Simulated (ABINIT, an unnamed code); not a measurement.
## Rb: heat capacity C_V against temperature, fitted and tested on a withheld row

The database entry behind the starting cell lists a temperature near 78 K, so it need not match the best structure at ambient conditions.

System: Rb, 1 Rb in the cell, space group Im-3m. Cell as run: a = 4.916, b = 4.916, c = 4.916 Å, angles 109.5, 109.5, 109.5°, 1 atoms.

Method: DFT PBE, scalar-relativistic, plane waves, PseudoDojo norm-conserving pseudopotentials (ABINIT 10.8.3). Settings shared by all rows: cutoff 20 Ha, 12×12×12 k-mesh, nonlocal form Legendre, Gaussian occupations, smearing width 0.01 Ha, 6×6×6 q-mesh, DOS mesh 11×11×11. The electron-phonon coupling of Rb (Im-3m) is weak, λ = 0.19 with ω_log = 37 K; the meshes were not tested. λ is 0.19 by tetrahedra on the dense mesh and 0.18 by the unnamed code's sums without a broadening; neither is converged in the meshes. These are harmonic frequencies at zero temperature: anharmonic shifts and linewidths and thermal expansion are left out. The cutoff lies under the value recommended for these files.

Harmonic thermodynamic functions per atom, summed over the density of states scaled to three modes an atom; melting is ignored.

The table, with one value held back:

| temperature (K) | heat capacity C_V (J/mol-atom/K) |
| --- | --- |
| 0 | 0.00 |
| 50 | 23.24 |
| 100 | ? |
| 200 | 24.83 |
| 300 | 24.89 |
| 400 | 24.92 |
| 500 | 24.92 |
| 600 | 24.93 |
| 700 | 24.93 |
| 800 | 24.94 |
| 900 | 24.94 |
| 1000 | 24.94 |

Choose a law, fit it, and give the withheld heat capacity C_V (temperature = 100 K).

**Law.** At high temperature the harmonic heat capacity approaches 3R as C_V = 3R (1 − Θ²/20T² + b/T⁴), a parabola in 1/T², with Θ the second-moment Debye temperature. Only rows above 0.85 × 3R are used. In symbols, C_V = c0 + c1 w + c2 w², w = 10⁴/T², with heat capacity C_V in J/mol-atom/K.

**Fit.** Least squares on 10 rows gives c0 = 24.9435, c1 = -0.45938 and c2 = 0.0083734.

| temperature (K) | w | computed | fit | computed − fit |
| --- | --- | --- | --- | --- |
| 50 | 4 | 23.24 | 23.240 | 0.000 |
| 200 | 0.25 | 24.83 | 24.829 | 0.001 |
| 300 | 0.11111 | 24.89 | 24.893 | -0.003 |
| 400 | 0.0625 | 24.92 | 24.915 | 0.005 |
| 500 | 0.04 | 24.92 | 24.925 | -0.005 |
| 600 | 0.027778 | 24.93 | 24.931 | -0.001 |
| 700 | 0.020408 | 24.93 | 24.934 | -0.004 |
| 800 | 0.015625 | 24.94 | 24.936 | 0.004 |
| 900 | 0.012346 | 24.94 | 24.938 | 0.002 |
| 1000 | 0.01 | 24.94 | 24.939 | 0.001 |

The intercept, 24.94, stands against 3R = 24.94 J/(mol K). From the linear term, Θ = √(−20 × 10⁴ c1 / c0) = 60.7 K.

**Prediction.** At temperature = 100 K, w = 1, so the law predicts 24.492 J/mol-atom/K. The computed value is 24.50 J/mol-atom/K, 0.008 above the prediction (under 0.1 % of it). The row lies between fitted rows, so this is an interpolation. The miss is 2.4 times the rms residual of the fit, 0.003.

Wall times in the study that this comes from, which may hold more runs than are used here (ABINIT, PBE, Rb, 1 atom, k-mesh 12×12×12, cutoff 20 Ha), on shared hosts:

| run | q-mesh | hardware | wall time |
| --- | --- | --- | --- |
| single point | – | 16 MPI ranks of Arm Neoverse N1 | 13 s |
| phonons by linear response | 6×6×6 | 16 MPI ranks of Arm Neoverse N1 | 1.6 h |
| phonon density of states | 6×6×6 | 1 thread of Arm Neoverse N1 | 0.63 s |

Each time is that of one step. Some steps read the files of earlier runs, which need not all be listed here.

[Hosts, paths, dates, database ids (printed as entryN), source tags and the programs' standing remarks are cut or masked in the printed files.]
